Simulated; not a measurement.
# The hydrogen interstitial H_i (antibonding, by C) in SiC (F-43m) at charge +1, part 2 of 2

How does the lattice of SiC (F-43m) respond to H_i (antibonding, by C) at charge +1, and which states lie at the filling edge? The model is a cell of 54 host atoms with 1 H put in.

Plane-wave PAW DFT, r2SCAN; relaxation and single points of a defect supercell at fixed charge in a uniform background.

So far: The starting structure; Relaxing the atoms, r2SCAN.

## (3) Single point on the relaxed structure

Level of this step: plane-wave PAW DFT, r2SCAN; single point of a charged defect supercell on the structure relaxed with r2SCAN; PAW set soft_1.

This run also reports how far each state near the gap is spread.

File qp1.point/input.yaml:

```yaml
crystal:
  checkpoint: "../qp1.relax.run"
  host: checkpoint
total_charge: 1
basis:
  ecutwfc: 500
  xc_grid: 2
hamiltonian:
  xc: r2scan
  pseudopotentials: { kind: paw, paw: { folder: soft_1 } }
kpoints:
  mp_grid: { grid: [2, 2, 2], shift: [0.5, 0.5, 0.5] }
scf:
  occupations: { method: fixed }
  max_iter: 60
output:
  forces: true
  eigenvalues: true
  charged_corrections:
    epsilon: 7.06
    static_epsilon: 10.43
    defect_position: [0.465221, 0.465221, 0.271005]
  eigenstates: { localisation: true }
  populations: true
  band_densities: [{ bands: [v1, v1] }, { bands: [c1, c1] }]
  write_density: true
  write_potential: true
  volumetric_format: npy
checkpoint:
  read: "../qp1.relax.run"
  write: "../qp1.point.run"
  compress: false
  write_wavefunctions: false
  write_every: 100000
```

Launch:

```
$ dft run input.yaml --threads 4 --pin off --max-ram 7536MiB --backend cpu --events-out ev --progress --plain --runs-dir out
```

Numbers of over 12 decimals in the logs are rounded to 6 here.

Log:

```text
[...]
crystal.checkpoint: the structure is that of <dir>, a `relax` run, at its step 6: its result, under r2scan at a charge of 1 e; 55 atoms read, 0 with a starting moment; crystal.structure_sha256 for this input is
[...]
Crystal: 55 atoms, lattice volume = 509.401 Å³
Basis set: ecut = 500 eV, 12939 PW (Γ), exchange–correlation on 144×144×144 points (8 copies of the dense FFT grid, shifted against one another)
Bands: 163, of which v1, the nominal top of the filled ones, is band 108 counted from 1 (107 counted from 0)
Symmetry: 1 space group operations
[...]
k-points: 4 of 8 (time reversal used)
[...]
SCF iter   1: F=—  HF=-24087.866444 eV  |F-HF|=—  |Δ(HF+E_count)|=         —  Δρ=1.69e-6  dr2=8.48e-9  dr2_τ=4.22e-10  ethr=1.24e-11  ⟨swp⟩=3.0  Hψ=1525  notcnv=0
[...]
SCF iter   2: F=-24087.866444 eV  HF=-24087.866444 eV  |F-HF|=3.56e-9  |Δ(HF+E_count)|=   6.12e-9  Δρ=1.04e-6  dr2=3.34e-9  dr2_τ=1.24e-10  ethr=3.92e-12  ⟨swp⟩=8.0  Hψ=3152  notcnv=0
SCF 1 converged in 2 iterations: F = -24087.866444 eV  dr2 = 3.34e-9
[...]
SCF converged after 2 iterations
Free energy (F): -24087.866444 eV
[...]
Internal energy: -24087.866444 eV  (E = F + TS)
E sigma→0 (E₀):  -24087.866444 eV
Fermi energy:    10.491500 eV
[...]
--- Forces (eV/Å), atoms counted from 1 ---
  atom   1  Si    -0.00069440    -0.00098663     0.00185313
  atom   2  C      0.00042362     0.00038662    -0.00063549
  [... 23 atoms left out ...]
  atom  26  C     -0.00246964    -0.00138095    -0.00124088
  atom  27  Si     0.00042853    -0.00317306    -0.00298632
  atom  28  C     -0.00977707    -0.00681202     0.01494245
  [... 2 atoms left out ...]
  atom  31  Si     0.00230433    -0.00044602     0.00313696
  atom  32  C     -0.00297612    -0.00229028    -0.00177917
  atom  33  Si    -0.00005971     0.00235668    -0.00139272
  [... 9 atoms left out ...]
  atom  43  Si     0.00097529     0.00177090     0.00335284
  atom  44  C     -0.00507188     0.00007359    -0.00206919
  atom  45  Si     0.00415336    -0.00451108    -0.00039758
  [... 9 atoms left out ...]
  atom  55  H      0.01057958     0.01131412    -0.00566814
  max |Σ_I F_I| component: 9.46e-3 eV/Å
--- Charged-cell corrections in eV (Makov–Payne, q = +1.000 e, ε = 7.060 of the electrons, 10.430 with the ions) ---
[...]
E_corr1          = +0.368811  (monopole, q²α_M/2εL)
  F Makov-Payne    = n/a  (the rows are of the electrons' constant alone; dft place-levels tells what screens the charge)
[...]
--- Band table (eV) ---
[...]
[... further k-points left out ...]
--- Löwdin populations: 55 sites ---
  site symbol       q [e]
     0     Si      2.8756
     1      C      5.0183
  [... 23 atoms left out ...]
    25      C      5.0219
    26     Si      2.8470
    27      C      4.9928
  [... 2 atoms left out ...]
    30     Si      2.8884
    31      C      5.0222
    32     Si      2.8543
  [... 9 atoms left out ...]
    42     Si      2.8884
    43      C      5.0222
    44     Si      2.8544
  [... 9 atoms left out ...]
    54      H      0.6919
  spilling = 0.010490 (of n_electrons = 216.000000)
--- Band densities, each state counted as filled ---
  window                                       electrons  max residual (eV)  cut levels
  bands: [v1, v1]                               2.000000             1.3e-9           0
  bands: [c1, c1]                               2.000000             1.8e-5           0
```

It took 23 s on 4 threads of Arm Neoverse V1, shared host; peak memory 2.2 GiB; 92 s of CPU time.

From eigenstates.tsv, first k-point; energies on the run's zero. The participation number counts the atoms that a state is spread over, of 55; bands count from 0.

| spin | band | energy (eV) | occupation | participation | largest share on | share |
| --- | --- | --- | --- | --- | --- | --- |
| both | 102 | 9.743 | 2.00 | 38.2 | C16 | 0.04 |
| both | 103 | 9.843 | 2.00 | 39.4 | C2 | 0.05 |
| both | 104 | 9.924 | 2.00 | 40.8 | C50 | 0.04 |
| both | 105 | 9.947 | 2.00 | 42.5 | C2 | 0.04 |
| both | 106 | 10.463 | 2.00 | 38.3 | C18 | 0.04 |
| both | 107 | 10.492 | 2.00 | 39.8 | C50 | 0.04 |
| both | 108 | 13.421 | 0.00 | 49.7 | Si27 | 0.03 |
| both | 109 | 13.498 | 0.00 | 50.4 | Si29 | 0.04 |
| both | 110 | 13.498 | 0.00 | 51.3 | Si7 | 0.03 |
| both | 111 | 14.110 | 0.00 | 40.5 | H55 | 0.07 |
| both | 112 | 14.278 | 0.00 | 51.9 | Si29 | 0.03 |

Under r2SCAN at the first k-point of a 2×2×2 shifted mesh, the highest filled state is spread over 40 of 55 atoms, and the lowest empty one, 2.93 eV above it, is spread over 50 of 55 atoms.

Löwdin populations of the atoms near the centre, and their excess over far atoms of the same element, which can also hold differences between inequivalent host sites (the log counts sites from 0):

| atom | distance from the centre (Å) | electrons | excess |
| --- | --- | --- | --- |
| H55 | 0.11 | 0.692 | - |
| C28 | 1.00 | 4.993 | -0.026 |
| Si33 | 1.88 | 2.854 | -0.020 |
| Si27 | 1.89 | 2.847 | -0.028 |
| Si45 | 1.89 | 2.854 | -0.020 |
| C26 | 2.20 | 5.022 | 0.003 |
| C32 | 2.20 | 5.022 | 0.003 |
| C44 | 2.21 | 5.022 | 0.003 |

Smooth density of the highest filled band in the ac plane at fractional y = 0.465, through the centre, with atoms of C and H within 0.45 Å of it.

Values in units of 1e-2 Å⁻³, 13 rows by 16 columns, each cell a mean:
```
0.1 0.3 0.4 0.2 0.1 0.1 0.1 0.2 0.2 0.1 0.1 0.1 0.3 0.3 0.1 0.0
0.2 0.0 0.0 0.0 0.1 0.3 0.1 0.0 0.0 0.1 0.3 0.2 0.0 0.0 0.0 0.2
1.5 0.5 0.0 0.0 0.3 1.6 1.1 0.1 0.0 0.1 1.2 1.8 0.2 0.0 0.0 0.4
1.9 2.5 0.5 0.1 0.1 1.4 3.0 0.9 0.2 0.1 0.6 3.0 1.8 0.4 0.1 0.2
0.2 0.7 0.6 0.3 0.1 0.2 0.5 0.6 0.4 0.1 0.1 0.4 0.8 0.5 0.2 0.0
0.1 0.0 0.1 0.1 0.0 0.1 0.0 0.0 0.1 0.1 0.2 0.1 0.0 0.1 0.1 0.1
0.9 0.2 0.0 0.0 0.1 0.5 0.2 0.0 0.0 0.1 0.7 0.8 0.1 0.0 0.1 0.5
2.2 1.8 0.3 0.0 0.1 1.0 1.6 0.2 0.0 0.1 0.8 2.9 1.2 0.2 0.0 0.4
0.5 1.4 0.9 0.2 0.0 0.2 0.7 0.5 0.2 0.0 0.2 0.9 1.5 0.6 0.1 0.1
0.1 0.1 0.2 0.1 0.1 0.1 0.1 0.2 0.1 0.0 0.1 0.1 0.1 0.2 0.1 0.1
0.6 0.1 0.0 0.0 0.3 0.6 0.2 0.0 0.0 0.1 0.5 0.4 0.0 0.0 0.1 0.5
3.0 1.4 0.1 0.0 0.3 2.1 2.1 0.2 0.1 0.1 1.1 2.7 0.6 0.1 0.1 0.7
1.6 2.7 1.0 0.2 0.1 0.7 2.0 1.1 0.3 0.1 0.3 1.8 1.7 0.5 0.1 0.2
```
Columns run along a (9.0 Å), rows up along c (9.0 Å). Atoms in or near the plane, at fractional coordinates: C at (0.08, 0.08), C at (0.08, 0.42), C at (0.09, 0.75), C at (0.42, 0.08), C at (0.42, 0.41), C at (0.42, 0.75), C at (0.75, 0.08), C at (0.75, 0.42), C at (0.75, 0.75), H at (0.47, 0.26).

Smooth density of the lowest empty band in the ac plane at fractional y = 0.465, through the centre, with atoms of C and H within 0.45 Å of it.

Ten steps, logarithmic in the rise over the least value, from '0' (0.01 × 1e-2 Å⁻³) to '9' (1.30 × 1e-2 Å⁻³), each cell a mean:
```
8755688887546899986457899
9741468887513689986225799
8751146777511468876203678
7752023577520135665301357
7764100478752002577531015
6776432468875333578764324
6777665567776666677876566
7667777776667788766777777
7645678886445789875456788
8631468887413689986215789
8740256776422468886303578
8751134677521246776300257
7864111478752113677531025
7886442378985323567765445
7887666568997555677887777
8777777777888677777788888
8655678886677678875557899
8641367887555678875214789
8640146787533567775202578
7641123677531245776301246
7764100467642212577621014
6786432467765554568754444
7788766667777777667876776
8767788777678899876678888
```
Columns run along a (9.0 Å), rows up along c (9.0 Å). Atoms in or near the plane, at fractional coordinates: C at (0.08, 0.08), C at (0.08, 0.42), C at (0.09, 0.75), C at (0.42, 0.08), C at (0.42, 0.41), C at (0.42, 0.75), C at (0.75, 0.08), C at (0.75, 0.42), C at (0.75, 0.75), H at (0.47, 0.26).

Valence density in the ac plane at fractional y = 0.465, through the centre, with atoms of C and H within 0.45 Å of it. It is the smooth field of the valence electrons, not physical close to the nuclei.

Ten even steps from '_' (0.1 e/Å³) to '@' (1.8 e/Å³), each cell a mean:
```
..::::::::....__....::::::....__....::::::::....__
..______________________________..________________
....__________......__________......____________..
--::..________..::::..________..::--::__________::
++++--..______::==**==..______..--**++::________::
**@@##--..____::++%%%%==..____..==##@@**::______::
++@@@@**--..__..==%%@@##==..__..--**@@%%++::..__::
--++##**--......::==****==::......--++**++::......
..::::--::....__..::::--::....__....::::::::..____
..__________________....________..______________..
....__________......__________......____________..
--::..________..::::..________..::--::__________::
++**--..______..==++==..______..--**++--______..::
**@@##--..____..==%%%%++..____..--##@@**::..__..::
++@@@@**::..__..--##@@##--..__..::**@@@@++::....::
--++**++--..__..::==%%%%++::..__..--++**++--......
..::::::::....__..::++%%++::..__....::::::::....__
..________________..::%%##::..__________________..
....__________........::--..__......____________..
--::..________..::--..________..::--::__________::
++++--..______::==**==::______..--++++::________::
**@@##--..____::++%%%%++::____..--##@@**::______::
++@@@@**--..__..==##@@##--..__..--**@@%%++::..__::
--++****--......::==****==::......--++**++::......
```
Columns run along a (9.0 Å), rows up along c (9.0 Å). Atoms in or near the plane, at fractional coordinates: C at (0.08, 0.08), C at (0.08, 0.42), C at (0.09, 0.75), C at (0.42, 0.08), C at (0.42, 0.41), C at (0.42, 0.75), C at (0.75, 0.08), C at (0.75, 0.42), C at (0.75, 0.75), H at (0.47, 0.26).

From the caveats of place-levels on the r2SCAN run of this state at a 2×2×2 shifted mesh, each cut to its opening words:

- charge +1: it parts from the run at its places by a charge that spreads by about 3 Å along one vector (1.3 Å or more is wide), by its potential at epsilon 7.06, taken for [...]

## (4) Outcome

| Quantity | Value |
| --- | --- |
| charge | +1 |
| total moment | none, the run has no spin polarisation |
| energy gained in the first finished relaxation of this state as set up | 2.63 eV, from the start as set up |
| largest displacement from the places given at the start | 0.11 Å |
| neighbours of H55 | C 1.10, Si 1.86, Si 1.94, Si 1.94, C 2.10, C 2.17, C 2.17 Å |
| highest filled state at the first k-point | spread over 40 of 55 atoms |
| lowest empty state at the first k-point | 2.93 eV above it, spread over 50 of 55 atoms |

What this shows: At charge +1 the cell relaxes by 2.63 eV from its start (a figure that depends in part on that start) in its first finished relaxation; after the last one (r2SCAN) atoms stand up to 0.11 Å from the places given at the start; at the first k-point the highest filled state is spread over 40 of 55 atoms and the lowest empty one lies 2.93 eV above it. place-levels (r2SCAN) holds charge +1 at 0 μB, and puts (+1/0) at 1.73 eV (with band filling) (no change of the lowest state) above the valence top, with a gap of 1.64 eV. The energy fell by 2.632 eV from the randomly displaced start; against the sites as typed, H55 ends farthest off, by 0.11 Å, once the mean shift is taken out. Against a neutral run at the same places, place-levels reads the difference in charge as wide (3.03 Å where it is widest against the cell, wide from 1.27 Å); the carrier so read can be that of either run. Limits: the images are only 9.0 Å apart; r2SCAN makes the gap too small and tends to spread out bound carriers.

[Logs are printed without paths, hosts, clocks, repeated set-up lines and the standing remarks that a program may print on its own settings, such as how far it seeks lower states.]

[Hosts, paths, dates, database ids (printed as entryN), source tags and the programs' standing remarks are cut or masked in the printed files.]

[A defect's name tells the site on which it was built; relaxed atoms can leave that site.]

[For some hosts the program warned that the k-mesh of the response run may be too coarse for force constants and the static dielectric constant; such warnings are not shown here.]
